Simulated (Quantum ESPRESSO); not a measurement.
# Band extrema and thermoelectric coefficients of BaTiO3, part 4 of 5

How do electrons and holes move in BaTiO3? Find the band edges, their curvature and the transport coefficients against doping.

Quantum ESPRESSO 7.5; DFT PBEsol, scalar-relativistic, plane waves, GBRV ultrasoft pseudopotentials.

So far, gap on the ground-state mesh (eV): step 2 (a first look on a coarse mesh) 1.73; step 3 (relaxing the structure) 1.79. The relaxed cell has a = 3.978 Å (conventional setting).

## Step 5: Band mesh and path

Transport needs the bands over the whole zone. They are solved at fixed density on 12×12×12 points, with empty bands.

nscf.in reads:

```
 &control
  verbosity = 'high'
    calculation='nscf',
    prefix='x',
    outdir='./tmp',
    pseudo_dir='./pseudo',
 /
 &system
  nbnd = 31
    ibrav=0,
    nat=5,
    ntyp=3,
    ecutwfc=45.0,
    ecutrho=270.0,
    occupations='fixed',
 /
 &electrons
  diago_full_acc = .true.
  diago_thr_init = 1.0d-9
    conv_thr=1.0d-12,
    mixing_beta=0.7,
    electron_maxstep=100,
 /
ATOMIC_SPECIES
 Ba    137.3270  Ba.upf
 Ti     47.8670  Ti.upf
 O      15.9990  O.upf
CELL_PARAMETERS angstrom
     3.978046976    0.000000000    0.000000000
     0.000000000    3.978046976    0.000000000
     0.000000000    0.000000000    3.978046976
ATOMIC_POSITIONS crystal
 Ba     0.500000000   0.500000000   0.500000000
 Ti     0.000000000   0.000000000   0.000000000
 O      0.500000000   0.000000000   0.000000000
 O      0.000000000   0.500000000   0.000000000
 O      0.000000000   0.000000000   0.500000000
K_POINTS automatic
 12 12 12 0 0 0
```

Run with:

```
OMP_NUM_THREADS=1 mpirun -n 8 pw.x -nk 8 -in nscf.in > nscf.out
```

The log of the run:

```text
[banner, memory and clock lines left out]
Program PWSCF v.7.5

     Atomic positions and unit cell read from directory:
     ./tmp/x.save/

     Message from routine setup:
     using ibrav=0 with symmetry is DISCOURAGED, use correct ibrav instead

     G-vector sticks info

     bravais-lattice index     =            0
     lattice parameter (alat)  =       7.5174  a.u.
     unit-cell volume          =     424.8213 (a.u.)^3
     number of atoms/cell      =            5
     number of atomic types    =            3
     number of electrons       =        40.00
     number of Kohn-Sham states=           31
     kinetic-energy cutoff     =      45.0000  Ry
     charge density cutoff     =     270.0000  Ry
     Exchange-correlation= SLA  PW   PSX  PSC
                           (   1   4  10   8   0   0   0)

     celldm(1)=   7.517419  celldm(2)=   0.000000  celldm(3)=   0.000000
     celldm(4)=   0.000000  celldm(5)=   0.000000  celldm(6)=   0.000000

     crystal axes: (cart. coord. in units of alat)
               a(1) = (   1.000000   0.000000   0.000000 )
               a(2) = (   0.000000   1.000000   0.000000 )
               a(3) = (   0.000000   0.000000   1.000000 )

     reciprocal axes: (cart. coord. in units 2 pi/alat)
               b(1) = (  1.000000  0.000000  0.000000 )
               b(2) = (  0.000000  1.000000  0.000000 )
               b(3) = (  0.000000  0.000000  1.000000 )

     PseudoPot. # 1 for Ba read from file:
     ./pseudo/Ba.upf
     Pseudo is Ultrasoft + core correction, Zval = 10.0
     Using radial grid of  907 points,  7 beta functions with:
                l(1) =   0
                l(2) =   0
                l(3) =   1
                l(4) =   1
                l(5) =   2
                l(6) =   2
                l(7) =   3
     Q(r) pseudized with  6 coefficients,  rinner =    1.700   1.700   1.700
                                                       1.700   1.700   1.700
                                                       1.700

     PseudoPot. # 2 for Ti read from file:
     ./pseudo/Ti.upf
     Pseudo is Ultrasoft + core correction, Zval = 12.0
     Using radial grid of  851 points,  6 beta functions with:
                l(1) =   0
                l(2) =   0
                l(3) =   1
                l(4) =   1
                l(5) =   2
                l(6) =   2
     Q(r) pseudized with  6 coefficients,  rinner =    1.000   1.000   1.000
                                                       1.000   1.000

     PseudoPot. # 3 for O  read from file:
     ./pseudo/O.upf
     Pseudo is Ultrasoft + core correction, Zval =  6.0
     Using radial grid of  737 points,  5 beta functions with:
                l(1) =   0
                l(2) =   0
                l(3) =   1
                l(4) =   1
                l(5) =   2
     Q(r) pseudized with  8 coefficients,  rinner =    0.900   0.900   0.900
                                                       0.900   0.900

     atomic species   valence    mass     pseudopotential
     Ba               10.00   137.32700     Ba( 1.00)
     Ti               12.00    47.86700     Ti( 1.00)
     O                 6.00    15.99900     O ( 1.00)

     48 Sym. Ops., with inversion, found

   Cartesian axes

     site n.     atom                  positions (alat units)
         1        Ba     tau(   1) = (   0.5000000   0.5000000   0.5000000  )
         2        Ti     tau(   2) = (   0.0000000   0.0000000   0.0000000  )
         3        O      tau(   3) = (   0.5000000   0.0000000   0.0000000  )
         4        O      tau(   4) = (   0.0000000   0.5000000   0.0000000  )
         5        O      tau(   5) = (   0.0000000   0.0000000   0.5000000  )

   Crystallographic axes

     site n.     atom                  positions (cryst. coord.)
         1        Ba     tau(   1) = (  0.5000000  0.5000000  0.5000000  )
         2        Ti     tau(   2) = (  0.0000000  0.0000000  0.0000000  )
         3        O      tau(   3) = (  0.5000000  0.0000000  0.0000000  )
         4        O      tau(   4) = (  0.0000000  0.5000000  0.0000000  )
         5        O      tau(   5) = (  0.0000000  0.0000000  0.5000000  )

     number of k points=    84
                       cart. coord. in units 2pi/alat
        k(    1) = (   0.0000000   0.0000000   0.0000000), wk =   0.0011574
        k(    2) = (   0.0000000   0.0000000   0.0833333), wk =   0.0069444
        k(    3) = (   0.0000000   0.0000000   0.1666667), wk =   0.0069444
        k(    4) = (   0.0000000   0.0000000   0.2500000), wk =   0.0069444
        k(    5) = (   0.0000000   0.0000000   0.3333333), wk =   0.0069444
        k(    6) = (   0.0000000   0.0000000   0.4166667), wk =   0.0069444
        [...]

                       cryst. coord.
        k(    1) = (   0.0000000   0.0000000   0.0000000), wk =   0.0011574
        k(    2) = (   0.0000000   0.0000000   0.0833333), wk =   0.0069444
        k(    3) = (   0.0000000   0.0000000   0.1666667), wk =   0.0069444
        k(    4) = (   0.0000000   0.0000000   0.2500000), wk =   0.0069444
        k(    5) = (   0.0000000   0.0000000   0.3333333), wk =   0.0069444
        k(    6) = (   0.0000000   0.0000000   0.4166667), wk =   0.0069444
        [...]

     Dense  grid:    31799 G-vectors     FFT dimensions: (  40,  40,  40)

     Smooth grid:    17269 G-vectors     FFT dimensions: (  36,  36,  36)

     Dynamical RAM for                 wfc:       1.02 MB

     Dynamical RAM for     wfc (w. buffer):       1.02 MB

     Dynamical RAM for           str. fact:       1.46 MB

     Dynamical RAM for           local pot:       0.00 MB

     Dynamical RAM for          nlocal pot:       2.71 MB

     Dynamical RAM for                qrad:       7.39 MB

     Dynamical RAM for          rho,v,vnew:       2.92 MB

     Dynamical RAM for           G-vectors:       1.95 MB

     Dynamical RAM for          h,s,v(r/c):       0.18 MB

     Dynamical RAM for          <psi|beta>:       0.04 MB

     Dynamical RAM for                 psi:       2.05 MB

     Dynamical RAM for                hpsi:       2.05 MB

     Dynamical RAM for                spsi:       2.05 MB

     Dynamical RAM for      wfcinit/wfcrot:       2.07 MB

     Dynamical RAM for           addusdens:      21.95 MB

     Check: negative core charge=   -0.000004

     The potential is recalculated from file :
     ./tmp/x.save/charge-density

     negative rho (up, down):  8.826E-02 0.000E+00
     Starting wfcs are   35 randomized atomic wfcs

     Band Structure Calculation
     Davidson diagonalization with overlap

     Computing kpt #:     1  of    11 on this pool

     Computing kpt #:     2  of    11 on this pool

     Computing kpt #:     3  of    11 on this pool

     Computing kpt #:     4  of    11 on this pool

     Computing kpt #:     5  of    11 on this pool

     Computing kpt #:     6  of    11 on this pool

     Computing kpt #:     7  of    11 on this pool

     Computing kpt #:     8  of    11 on this pool

     Computing kpt #:     9  of    11 on this pool

     Computing kpt #:    10  of    11 on this pool

     Computing kpt #:    11  of    11 on this pool

     ethr =  1.00E-09,  avg # of iterations = 30.1

     End of band structure calculation

          k = 0.0000 0.0000 0.0000 (  2109 PWs)   bands (ev):

   -45.7154 -22.0650 -22.0650 -22.0650 -14.0575  -6.2822  -5.5962  -5.5962
     0.7397   0.7397   0.7397   8.2270   8.2270   8.2270   9.3609   9.3609
     9.3609  10.4087  10.4087  10.4087  12.2967  12.2967  12.2967  14.6364
    14.6364  15.5562  15.5562  17.9908  19.2273  19.2273  19.2273

          k = 0.0000 0.0000 0.0833 (  2136 PWs)   bands (ev):

   -45.7154 -22.0689 -22.0649 -22.0649 -14.0485  -6.2857  -5.5934  -5.5922
     0.7518   0.7518   0.7721   8.1032   8.2060   8.2060   9.2733   9.2733
     9.2941  10.2116  10.3500  10.3500  12.3063  12.4561  12.4561  14.6373
    14.8483  15.6913  15.6944  18.1636  19.2014  19.3061  19.3061

          k = 0.0000 0.0000 0.1667 (  2164 PWs)   bands (ev):

   -45.7152 -22.0794 -22.0644 -22.0644 -14.0238  -6.3112  -5.5858  -5.5627
     0.7852   0.7852   0.8602   7.7685   8.1373   8.1373   9.0725   9.0725
     9.1218   9.7624  10.2161  10.2161  12.3328  12.8427  12.8427  14.6391
    15.3363  16.0600  16.0860  18.6581  19.1308  19.5192  19.5192

          k = 0.0000 0.0000 0.2500 (  2160 PWs)   bands (ev):

   -45.7150 -22.0937 -22.0638 -22.0638 -13.9896  -6.3757  -5.5754  -5.4860
     0.8321   0.8321   0.9794   7.3195   8.0141   8.0141   8.8737   8.8737
     8.9065   9.2774  10.0647  10.0647  12.3697  13.3052  13.3052  14.6410
    15.8694  16.5704  16.6689  19.0342  19.3981  19.8056  19.8056

     [... levels at further points cut ...]
          k =-0.5000-0.5000-0.5000 (  2176 PWs)   bands (ev):

   -45.7130 -22.1149 -22.1149 -22.1149 -13.7583  -5.3280  -5.3280  -5.3280
    -0.0534  -0.0534  -0.0534   5.9538   6.6114   6.6114   8.1495   8.1495
     8.1495  10.5099  10.5099  10.5099  14.8368  14.8368  14.8368  17.3314
    17.3314  17.3314  18.4838  18.4838  21.0597  21.0597  21.4680

     highest occupied, lowest unoccupied level (ev):    10.5099   12.2967

     XML data file, pseudopotentials, collected wavefunctions
```

The job ended after 8 s (8 MPI ranks of Arm Neoverse V2, shared host; peak memory 0.08 GiB; 62 s of CPU time).

Numbers from this step:

```
gap on the band mesh : 1.787 eV
```

## Step 6: Bands along a path

The levels are followed along a path through the zone.

A path through the symmetry points, for the eye.

bands.in, as its differences from nscf.in of step 5:

```diff
@@ -2,3 +2,3 @@
   verbosity = 'high'
-    calculation='nscf',
+    calculation='bands',
     prefix='x',
@@ -37,3 +37,12 @@
  O      0.000000000   0.000000000   0.500000000
-K_POINTS automatic
- 12 12 12 0 0 0
+K_POINTS crystal
+ 50
+   0.000000000  0.000000000  0.000000000 1
+   0.000000000  0.062500000  0.000000000 1
+   0.000000000  0.125000000  0.000000000 1
+   0.000000000  0.187500000  0.000000000 1
+   0.000000000  0.250000000  0.000000000 1
+   0.000000000  0.312500000  0.000000000 1
+   0.000000000  0.375000000  0.000000000 1
+   0.000000000  0.437500000  0.000000000 1
+      [... 42 more points cut here ...]
```

Run with:

```
OMP_NUM_THREADS=1 mpirun -n 8 pw.x -nk 8 -in bands.in > bands.out
```

The log of the run:

```text
[banner, memory and clock lines left out]
Program PWSCF v.7.5

     Atomic positions and unit cell read from directory:
     ./tmp/x.save/

     Message from routine setup:
     using ibrav=0 with symmetry is DISCOURAGED, use correct ibrav instead

     G-vector sticks info

     bravais-lattice index     =            0
     lattice parameter (alat)  =       7.5174  a.u.
     unit-cell volume          =     424.8213 (a.u.)^3
     number of atoms/cell      =            5
     number of atomic types    =            3
     number of electrons       =        40.00
     number of Kohn-Sham states=           31
     kinetic-energy cutoff     =      45.0000  Ry
     charge density cutoff     =     270.0000  Ry
     Exchange-correlation= SLA  PW   PSX  PSC
                           (   1   4  10   8   0   0   0)

     celldm(1)=   7.517419  celldm(2)=   0.000000  celldm(3)=   0.000000
     celldm(4)=   0.000000  celldm(5)=   0.000000  celldm(6)=   0.000000

     crystal axes: (cart. coord. in units of alat)
               a(1) = (   1.000000   0.000000   0.000000 )
               a(2) = (   0.000000   1.000000   0.000000 )
               a(3) = (   0.000000   0.000000   1.000000 )

     reciprocal axes: (cart. coord. in units 2 pi/alat)
               b(1) = (  1.000000  0.000000  0.000000 )
               b(2) = (  0.000000  1.000000  0.000000 )
               b(3) = (  0.000000  0.000000  1.000000 )

     PseudoPot. # 1 for Ba read from file:
     ./pseudo/Ba.upf
     Pseudo is Ultrasoft + core correction, Zval = 10.0
     Using radial grid of  907 points,  7 beta functions with:
                l(1) =   0
                l(2) =   0
                l(3) =   1
                l(4) =   1
                l(5) =   2
                l(6) =   2
                l(7) =   3
     Q(r) pseudized with  6 coefficients,  rinner =    1.700   1.700   1.700
                                                       1.700   1.700   1.700
                                                       1.700

     PseudoPot. # 2 for Ti read from file:
     ./pseudo/Ti.upf
     Pseudo is Ultrasoft + core correction, Zval = 12.0
     Using radial grid of  851 points,  6 beta functions with:
                l(1) =   0
                l(2) =   0
                l(3) =   1
                l(4) =   1
                l(5) =   2
                l(6) =   2
     Q(r) pseudized with  6 coefficients,  rinner =    1.000   1.000   1.000
                                                       1.000   1.000

     PseudoPot. # 3 for O  read from file:
     ./pseudo/O.upf
     Pseudo is Ultrasoft + core correction, Zval =  6.0
     Using radial grid of  737 points,  5 beta functions with:
                l(1) =   0
                l(2) =   0
                l(3) =   1
                l(4) =   1
                l(5) =   2
     Q(r) pseudized with  8 coefficients,  rinner =    0.900   0.900   0.900
                                                       0.900   0.900

     atomic species   valence    mass     pseudopotential
     Ba               10.00   137.32700     Ba( 1.00)
     Ti               12.00    47.86700     Ti( 1.00)
     O                 6.00    15.99900     O ( 1.00)

     48 Sym. Ops., with inversion, found

   Cartesian axes

     site n.     atom                  positions (alat units)
         1        Ba     tau(   1) = (   0.5000000   0.5000000   0.5000000  )
         2        Ti     tau(   2) = (   0.0000000   0.0000000   0.0000000  )
         3        O      tau(   3) = (   0.5000000   0.0000000   0.0000000  )
         4        O      tau(   4) = (   0.0000000   0.5000000   0.0000000  )
         5        O      tau(   5) = (   0.0000000   0.0000000   0.5000000  )

   Crystallographic axes

     site n.     atom                  positions (cryst. coord.)
         1        Ba     tau(   1) = (  0.5000000  0.5000000  0.5000000  )
         2        Ti     tau(   2) = (  0.0000000  0.0000000  0.0000000  )
         3        O      tau(   3) = (  0.5000000  0.0000000  0.0000000  )
         4        O      tau(   4) = (  0.0000000  0.5000000  0.0000000  )
         5        O      tau(   5) = (  0.0000000  0.0000000  0.5000000  )

     number of k points=    50
                       cart. coord. in units 2pi/alat
        k(    1) = (   0.0000000   0.0000000   0.0000000), wk =   0.0400000
        k(    2) = (   0.0000000   0.0625000   0.0000000), wk =   0.0400000
        k(    3) = (   0.0000000   0.1250000   0.0000000), wk =   0.0400000
        k(    4) = (   0.0000000   0.1875000   0.0000000), wk =   0.0400000
        k(    5) = (   0.0000000   0.2500000   0.0000000), wk =   0.0400000
        k(    6) = (   0.0000000   0.3125000   0.0000000), wk =   0.0400000
        [...]

                       cryst. coord.
        k(    1) = (   0.0000000   0.0000000   0.0000000), wk =   0.0400000
        k(    2) = (   0.0000000   0.0625000   0.0000000), wk =   0.0400000
        k(    3) = (   0.0000000   0.1250000   0.0000000), wk =   0.0400000
        k(    4) = (   0.0000000   0.1875000   0.0000000), wk =   0.0400000
        k(    5) = (   0.0000000   0.2500000   0.0000000), wk =   0.0400000
        k(    6) = (   0.0000000   0.3125000   0.0000000), wk =   0.0400000
        [...]

     Dense  grid:    31799 G-vectors     FFT dimensions: (  40,  40,  40)

     Smooth grid:    17269 G-vectors     FFT dimensions: (  36,  36,  36)

     Dynamical RAM for                 wfc:       1.02 MB

     Dynamical RAM for     wfc (w. buffer):       1.02 MB

     Dynamical RAM for           str. fact:       1.46 MB

     Dynamical RAM for           local pot:       0.00 MB

     Dynamical RAM for          nlocal pot:       2.71 MB

     Dynamical RAM for                qrad:       7.39 MB

     Dynamical RAM for          rho,v,vnew:       2.92 MB

     Dynamical RAM for           G-vectors:       1.95 MB

     Dynamical RAM for          h,s,v(r/c):       0.18 MB

     Dynamical RAM for          <psi|beta>:       0.04 MB

     Dynamical RAM for                 psi:       2.05 MB

     Dynamical RAM for                hpsi:       2.05 MB

     Dynamical RAM for                spsi:       2.05 MB

     Dynamical RAM for      wfcinit/wfcrot:       2.07 MB

     Dynamical RAM for           addusdens:      21.95 MB

     Check: negative core charge=   -0.000004

     The potential is recalculated from file :
     ./tmp/x.save/charge-density

     negative rho (up, down):  8.826E-02 0.000E+00
     Starting wfcs are   35 randomized atomic wfcs

     Band Structure Calculation
     Davidson diagonalization with overlap

     Computing kpt #:     1  of     7 on this pool

     Computing kpt #:     2  of     7 on this pool

     Computing kpt #:     3  of     7 on this pool

     Computing kpt #:     4  of     7 on this pool

     Computing kpt #:     5  of     7 on this pool

     Computing kpt #:     6  of     7 on this pool

     Computing kpt #:     7  of     7 on this pool

     ethr =  1.00E-09,  avg # of iterations = 28.5

     End of band structure calculation

          k = 0.0000 0.0000 0.0000 (  2109 PWs)   bands (ev):

   -45.7154 -22.0650 -22.0650 -22.0650 -14.0575  -6.2822  -5.5962  -5.5962
     0.7397   0.7397   0.7397   8.2270   8.2270   8.2270   9.3609   9.3609
     9.3609  10.4087  10.4087  10.4087  12.2967  12.2967  12.2967  14.6364
    14.6364  15.5562  15.5562  17.9908  19.2273  19.2273  19.2273

          k = 0.0000 0.0625 0.0000 (  2132 PWs)   bands (ev):

   -45.7154 -22.0672 -22.0649 -22.0649 -14.0524  -6.2838  -5.5946  -5.5944
     0.7465   0.7465   0.7581   8.1566   8.2153   8.2153   9.3101   9.3101
     9.3227  10.2939  10.3744  10.3744  12.3022  12.3888  12.3888  14.6369
    14.7596  15.6330  15.6344  18.0885  19.2126  19.2721  19.2721

          k = 0.0000 0.1250 0.0000 (  2148 PWs)   bands (ev):

   -45.7153 -22.0735 -22.0647 -22.0647 -14.0378  -6.2941  -5.5901  -5.5826
     0.7662   0.7662   0.8104   7.9573   8.1783   8.1783   9.1796   9.1796
     9.2175  10.0032  10.2882  10.2882  12.3178  12.6310  12.6310  14.6381
    15.0739  15.8513  15.8616  18.3740  19.1708  19.3990  19.3990

          k = 0.0000 0.1875 0.0000 (  2160 PWs)   bands (ev):

   -45.7152 -22.0828 -22.0643 -22.0643 -14.0158  -6.3237  -5.5834  -5.5480
     0.7961   0.7961   0.8882   7.6623   8.1115   8.1115   9.0187   9.0187
     9.0694   9.6381  10.1782  10.1782  12.3414  12.9564  12.9564  14.6396
    15.4724  16.1787  16.2171  18.8245  19.1082  19.5869  19.5869

     [... levels at further points cut ...]
          k = 0.5000 0.5000 0.0000 (  2160 PWs)   bands (ev):

   -45.7138 -22.1180 -22.1180 -22.0602 -13.8333  -5.9354  -5.5196  -5.5196
     0.7157   0.7157   1.1707   6.1337   6.3539   6.5937   7.7399   7.7399
     8.7941   9.6713   9.6713  10.4432  14.1463  14.1463  14.5703  15.5103
    18.4831  18.4919  18.8708  20.6113  20.6113  20.7526  20.7526

     XML data file, pseudopotentials, collected wavefunctions
```

The job ended after 5.5 s (8 MPI ranks; peak memory 0.08 GiB; 42 s of CPU time).

The electronic bands at the labelled points (eV, zero at the Fermi or highest occupied level of the dense run; v1 is the highest filled band, c1 the lowest empty one):

```csv
point,v4,v3,v2,v1,c1,c2,c3,c4
Γ,-1.15,-0.10,-0.10,-0.10,1.79,1.79,1.79,4.13
halfway,-1.60,-1.23,-0.45,-0.45,1.86,2.79,2.79,4.13
X,-1.86,-1.86,-0.70,-0.70,1.94,3.62,3.62,4.13
halfway,-1.39,-1.29,-1.11,-0.49,2.85,3.63,3.74,4.81
M,-1.72,-0.84,-0.84,-0.07,3.64,3.64,4.06,5.00
halfway,-1.52,-1.04,-0.94,-0.46,2.75,2.90,3.15,4.71
Γ,-1.15,-0.10,-0.10,-0.10,1.79,1.79,1.79,4.13
halfway,-2.38,-0.71,-0.71,-0.61,3.27,3.27,3.27,6.15
R,-2.36,0.00,0.00,0.00,4.33,4.33,4.33,6.82
halfway,-2.18,-0.93,-0.60,-0.51,3.38,3.83,3.86,6.11
X,-1.86,-1.86,-0.70,-0.70,1.94,3.62,3.62,4.13
jump to R,-2.36,0.00,0.00,0.00,4.33,4.33,4.33,6.82
halfway,-2.49,-0.52,-0.52,-0.03,3.95,3.95,4.19,6.42
M,-1.72,-0.84,-0.84,-0.07,3.64,3.64,4.06,5.00
```

The path shows an indirect gap of 1.79 eV (valence top at R, conduction bottom at Γ). The least direct gap is 1.89 eV.

(Part 4 of 5 ends here.)

[Launcher and loader lines and one remark on files are left out of these logs.]

[Logs are printed without paths, hosts, clocks, repeated set-up lines and the standing remarks that a program may print on its own settings, such as how far it seeks lower states.]

[Hosts, paths, dates, database ids (printed as entryN), source tags and the programs' standing remarks are cut or masked in the printed files.]
